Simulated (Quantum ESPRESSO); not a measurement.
# ZrO2 (Cubic zirconia): phonons by level of theory, part 2 of 2

Aim: how far do the phonons of ZrO2 (Cubic zirconia) hang on the functional and the potentials?

Quantum ESPRESSO 7.5; DFT LDA, scalar-relativistic, plane waves, PseudoDojo norm-conserving pseudopotentials.

So far, mean static dielectric tensor (ions relaxed, fixed cell): step 6 (zone-centre analysis) 36.5; step 11 (PBE PseudoDojo norm-conserving, cell volume +5.4 %) 48.5; step 17 (optB88-vdW GBRV ultrasoft, cell volume +5.1 %, cutoff 45 Ry) 42.4.

The database entry behind the starting cell differs from later determinations by our own check (about 0.5 % short), so it need not match the best structure at ambient conditions.

### Step 19. A frozen mode, optB88-vdW, GBRV ultrasoft

frozen.in

```
 &control
    calculation='scf',
    prefix='x',
    outdir='./tmp',
    pseudo_dir='./pseudo',
    tprnfor=.true.,
 /
 &system
    ibrav=2,
    celldm(1)=9.6548139,
    nat=3,
    ntyp=2,
    ecutwfc=45.0,
    ecutrho=270.0,
    input_dft='vdw-df-obk8',
    occupations='fixed',
    nbnd=14,
 /
 &electrons
    conv_thr=1.0d-11,
    mixing_beta=0.7,
    electron_maxstep=100,
 /
ATOMIC_SPECIES
 Zr     91.2240  Zr.upf
 O      15.9990  O.upf
ATOMIC_POSITIONS crystal
 Zr     0.001093093  -0.001125124   0.000966593
 O      0.746883505   0.753207501   0.747244628
 O      0.246883505   0.253207501   0.247244628
K_POINTS automatic
 8 8 8 0 0 0
```

The run is started by

```sh
OMP_NUM_THREADS=1 mpirun -n 4 pw.x -nk 4 -in frozen.in > frozen.out
```

The job ended after 33 s (4 MPI ranks of Intel Xeon 6975P-C (Granite Rapids), shared host).

This step gave:

```
gap on the k-mesh              : 3.343 eV
frequency from the forces      : 237.2 cm⁻¹
frequency from linear response : 236.8 cm⁻¹
```

The forces give 237.2 cm⁻¹ against 236.8 cm⁻¹ from linear response after the sum rule and 238.2 cm⁻¹ before it.

### Step 20. Relaxing the cell and atoms, PBE+D3(BJ), GBRV ultrasoft

The potential files stay those of the level before.

This step: DFT PBE+D3(BJ), scalar-relativistic, plane waves, GBRV ultrasoft pseudopotentials (Quantum ESPRESSO 7.5).

relax.in

```
 &control
    calculation='vc-relax',
    prefix='x',
    outdir='./tmp',
    pseudo_dir='./pseudo',
    tprnfor=.true.,
    tstress=.true.,
    forc_conv_thr=2.0d-05,
    etot_conv_thr=1.0d-07,
    nstep=40,
 /
 &system
    ibrav=2,
    celldm(1)=9.49455726,
    nat=3,
    ntyp=2,
    ecutwfc=54,
    ecutrho=324.0,
    occupations='fixed',
    nbnd=14,
    vdw_corr='grimme-d3',
    dftd3_version=4,
    dftd3_threebody=.false.,
 /
 &electrons
    conv_thr=1.0d-11,
    mixing_beta=0.7,
    electron_maxstep=100,
 /
 &ions
 /
 &cell
    press_conv_thr=0.2,
 /
ATOMIC_SPECIES
 Zr     91.2240  Zr.upf
 O      15.9990  O.upf
ATOMIC_POSITIONS crystal
 Zr     0.000000000   0.000000000   0.000000000
 O      0.750000000   0.750000000   0.750000000
 O      0.250000000   0.250000000   0.250000000
K_POINTS automatic
 8 8 8 0 0 0
```

The run is started by

```sh
OMP_NUM_THREADS=1 mpirun -n 4 pw.x -nk 4 -in relax.in > relax.out
```

It took 15 s on 4 MPI ranks.

Relaxation path:

```tsv
step	energy less that of the first step (eV)	largest force (eV/Å)	pressure (GPa)	volume (Å³)
1	0.0000	0.0000	9.89	31.71
2	-0.0318	0.0000	-3.06	33.33
3	-0.0358	0.0000	-0.19	32.93
4	-0.0359	0.0000	0.00	32.91
5	-0.0359	0.0000	0.00	32.91
6	-0.0378	0.0000	0.02	32.91
```

```tsv
conventional cell, symmetrised	before	after	change
a (Å)	5.024	5.087	+1.2 %
b (Å)	5.024	5.087	+1.2 %
c (Å)	5.024	5.087	+1.2 %
volume (Å³/atom)	10.57	10.97	+3.8 %
```

Final coordinates:

```xyz
3
Lattice="-2.5435 0.0000 2.5435 0.0000 2.5435 2.5435 -2.5435 2.5435 0.0000" Properties=species:S:1:pos:R:3 pbc="T T T"
Zr    0.0000    0.0000    0.0000
O    -3.8152    3.8152    3.8152
O    -1.2717    1.2717    1.2717
```

Numbers from this step:

```
volume per atom   : 10.97 Å³
pressure          : 0.018 GPa
gap on the k-mesh : 3.371 eV
```

The volume changes by +3.8 % from the cell with which this run began.

### Step 21. Self-consistent run for the response, PBE+D3(BJ), GBRV ultrasoft

scf.in

```
 &control
    calculation='scf',
    prefix='x',
    outdir='./tmp',
    pseudo_dir='./pseudo',
    tprnfor=.true.,
    tstress=.true.,
 /
 &system
    ibrav=2,
    celldm(1)=9.61295131,
    nat=3,
    ntyp=2,
    ecutwfc=45.0,
    ecutrho=270.0,
    occupations='fixed',
    nbnd=14,
    vdw_corr='grimme-d3',
    dftd3_version=4,
    dftd3_threebody=.false.,
 /
 &electrons
    conv_thr=1.0d-12,
    mixing_beta=0.7,
    electron_maxstep=100,
 /
ATOMIC_SPECIES
 Zr     91.2240  Zr.upf
 O      15.9990  O.upf
ATOMIC_POSITIONS crystal
 Zr     0.000000000   0.000000000   0.000000000
 O      0.750000000   0.750000000   0.750000000
 O      0.250000000   0.250000000   0.250000000
K_POINTS automatic
 8 8 8 0 0 0
```

The run is started by

```sh
OMP_NUM_THREADS=1 mpirun -n 4 pw.x -nk 4 -in scf.in > scf.out
```

Elapsed: 4.1 s, on 4 MPI ranks.

Read from the output:

| Property | Result |
| --- | --- |
| pressure | 0.153 GPa |

### Step 22. Hessian of the dispersion term, PBE+D3(BJ), GBRV ultrasoft

The dispersion term is no part of the electronic response, so its second derivatives are made apart and read by ph.x.

d3hess.in

```
 &input
    prefix='x',
    outdir='./tmp',
    step=0.001,
 /
```

The run is started by

```sh
d3hess.x -in d3hess.in > d3hess.out
```

It took 3.4 s on 1 thread.

### Step 23. Linear response at Γ, PBE+D3(BJ), GBRV ultrasoft

It starts from a fresh copy of the ground state of step 21.

ph.in

```
phonons
 &inputph
    prefix='x',
    outdir='./tmp',
    fildyn='g.dyn',
    tr2_ph=1.0d-18,
    epsil=.true.,
 /
0.000000000000 0.000000000000 0.000000000000
```

The run is started by

```sh
OMP_NUM_THREADS=1 mpirun -n 4 ph.x -nk 4 -in ph.in > ph.out
```

Run time: 50 s. Hardware: 4 MPI ranks; 3.3 min of CPU time.

Read from the output:

- miss of the charge sum rule: 0.003730 e
- largest acoustic frequency at the zone centre before the sum rule: -2.16 cm⁻¹
- highest optical zone-centre mode (no LO-TO term): 564.1 cm⁻¹
- lowest optical zone-centre mode: 238.4 cm⁻¹
- mean high-frequency dielectric constant: 5.782
- largest Born charge in size (third of the trace): 5.756 e

Born charge (rows field, columns displacement), before the sum rule (e), principal values of the symmetric part by kind of site:

```tsv
atom	atoms with these values	low	middle	high	mean
Zr1	1	5.76	5.76	5.76	5.76
O2	2	-2.88	-2.88	-2.88	-2.88
```

In full for O2:

```
-2.88  0.00  0.00
 0.00 -2.88  0.00
 0.00  0.00 -2.88
```

The acoustic modes at Γ come out as far as 2.2 cm⁻¹ from zero, where they should vanish, a small numerical error; the Born charges miss their sum rule by 0.0037 e, which is good.

### Step 24. Modes with the sum rule, PBE+D3(BJ), GBRV ultrasoft

dynmat.in

```
 &input
    fildyn='g.dyn',
    asr='simple',
    fileig='dynmat.eig',
    lperm=.true.,
 /
```

The run is started by

```sh
dynmat.x -in dynmat.in > dynmat.out
```

It took 0.68 s on 1 thread.

Read from the output:

```
mean static dielectric constant : 42.59
```

Unit eigenvectors of the mass-weighted matrix after the sum rule; no LO-TO term. Modes at Γ, with each element's share of the kinetic energy:

```tsv
mode	frequency (cm⁻¹)	symmetry	Zr %	O %
1	0.0	acoustic	74	26
2	0.0	acoustic	74	26
3	0.0	acoustic	74	26
4	238.4	T1u	26	74
5	238.4	T1u	26	74
6	238.4	T1u	26	74
7	564.1	T2g	0	100
8	564.1	T2g	0	100
9	564.1	T2g	0	100
```

With PBE+D3(BJ) and GBRV ultrasoft the highest optical mode lies at 564 cm⁻¹, -3.2 % from the first level, in a cell 3.8 % larger.

### Step 25. A frozen mode, PBE+D3(BJ), GBRV ultrasoft

frozen.in

```
 &control
    calculation='scf',
    prefix='x',
    outdir='./tmp',
    pseudo_dir='./pseudo',
    tprnfor=.true.,
 /
 &system
    ibrav=2,
    celldm(1)=9.61295131,
    nat=3,
    ntyp=2,
    ecutwfc=45.0,
    ecutrho=270.0,
    occupations='fixed',
    nbnd=14,
    vdw_corr='grimme-d3',
    dftd3_version=4,
    dftd3_threebody=.false.,
 /
 &electrons
    conv_thr=1.0d-11,
    mixing_beta=0.7,
    electron_maxstep=100,
 /
ATOMIC_SPECIES
 Zr     91.2240  Zr.upf
 O      15.9990  O.upf
ATOMIC_POSITIONS crystal
 Zr     0.000000000   0.000000000   0.000000000
 O      0.746900964   0.753099036   0.752798402
 O      0.253099036   0.246900964   0.247201598
K_POINTS automatic
 8 8 8 0 0 0
```

The run is started by

```sh
OMP_NUM_THREADS=1 mpirun -n 4 pw.x -nk 4 -in frozen.in > frozen.out
```

Elapsed: 19 s, on 4 MPI ranks; 75 s of CPU time.

Numbers from this step:

* gap on the k-mesh: 3.368 eV
* frequency from the forces: 564.4 cm⁻¹
* frequency from linear response: 564.1 cm⁻¹

The forces give 564.4 cm⁻¹ against 564.1 cm⁻¹ from linear response after the sum rule.

### Step 26. Check by a frozen phonon, PBE+D3(BJ), GBRV ultrasoft

frozen.in, as its differences from that of step 25:

```diff
@@ -29,5 +29,5 @@
 ATOMIC_POSITIONS crystal
- Zr     0.000000000   0.000000000   0.000000000
- O      0.746900964   0.753099036   0.752798402
- O      0.253099036   0.246900964   0.247201598
+ Zr     0.001298140  -0.001192364  -0.000876280
+ O      0.746298996   0.753398901   0.752498537
+ O      0.246298996   0.253398901   0.252498537
 K_POINTS automatic
```

Elapsed: 16 s, on 4 MPI ranks; 62 s of CPU time.

Read from the output:

```
gap on the k-mesh              : 3.370 eV
frequency from the forces      : 238.9 cm⁻¹
frequency from linear response : 238.4 cm⁻¹
```

The forces give 238.9 cm⁻¹ against 238.4 cm⁻¹ from linear response after the sum rule.

### Step 27. The ladder

Simple sum rule. Levels:

```tsv
functional	potentials	ecutwfc (Ry)	k mesh	volume (Å³/atom)	pressure (GPa)	gap (eV)	optical mode 1 (cm⁻¹)	optical mode 2 (cm⁻¹)	optical mode 3 (cm⁻¹)	optical mode 4 (cm⁻¹)	optical mode 5 (cm⁻¹)	optical mode 6 (cm⁻¹)	mean ε∞	CPU time (s)
LDA	PseudoDojo norm-conserving	84	8x8x8	10.57	-0.04	3.358	265	265	265	582.8	582.8	582.8	5.77	424.8
PBE	PseudoDojo norm-conserving	84	8x8x8	11.14	-0.04	3.328	219.3	219.3	219.3	550.5	550.5	550.5	5.779	397.4
optB88-vdW	GBRV ultrasoft	45	8x8x8	11.11	0.16	3.345	236.8	236.8	236.8	561.2	561.2	561.2	5.758	440.3
PBE+D3(BJ)	GBRV ultrasoft	45	8x8x8	10.97	0.15	3.371	238.4	238.4	238.4	564.1	564.1	564.1	5.782	212.8
```

### Step 28. Summary of results

```yaml
space_group_after_relaxation: Fm-3m
volume_per_atom: 10.6 Å³
gap_on_the_k_mesh: 3.36 eV
highest_optical_zone_centre_mode_no_lo_to_term: 582.8 cm⁻¹
lowest_optical_zone_centre_mode: 265.0 cm⁻¹
highest_mode_moved_by_the_lo_to_term: 666.7 cm⁻¹
mean_high_frequency_dielectric_constant: 5.77
largest_born_charge_in_size_third_of_the_trace: 5.74 e
mean_static_dielectric_constant: 36.5
imaginary_optical_modes_at_the_zone_centre_first_level_no_q_mesh_in_this_session: none
highest_listed_optical_mode_lda_with_pseudodojo_nc: 582.8 cm⁻¹
highest_listed_optical_mode_pbe_with_pseudodojo_nc: 550.5 cm⁻¹
highest_listed_optical_mode_optb88_vdw_with_gbrv_ultrasoft: 561.2 cm⁻¹
highest_listed_optical_mode_pbe_d3_bj_with_gbrv_ultrasoft: 564.1 cm⁻¹
```

Counted from their means, the levels span 5.2 % in volume and 5.7 % in the highest listed mode. Levels with a larger cell give a softer mode. At the LDA level the optical modes of ZrO2 (Cubic zirconia) at the zone centre (no LO-TO term) run from 265 to 583 cm⁻¹. Along the directions run, the highest mode that the macroscopic field moves lies at 667 cm⁻¹. Lattice motion raises the mean dielectric constant from 5.770 to 36.53. The Born charge of Zr is 5.742 e against a formal charge of +4: displacements drive charge along the bonds, a mark of mixed ionic and covalent bonding and of large LO-TO splittings. Of the 6 optical modes, 3 are infrared active alone and 3 are Raman active alone; inversion symmetry keeps the two sets apart. These are harmonic frequencies at zero temperature: anharmonic shifts and linewidths and thermal expansion are left out.

[Host names and launcher messages were left out of these logs when they were recorded.]

[Logs are printed without paths, hosts, clocks, repeated set-up lines and the standing remarks that a program may print on its own settings, such as how far it seeks lower states.]

[Hosts, paths, dates, database ids (printed as entryN), source tags and the programs' standing remarks are cut or masked in the printed files.]
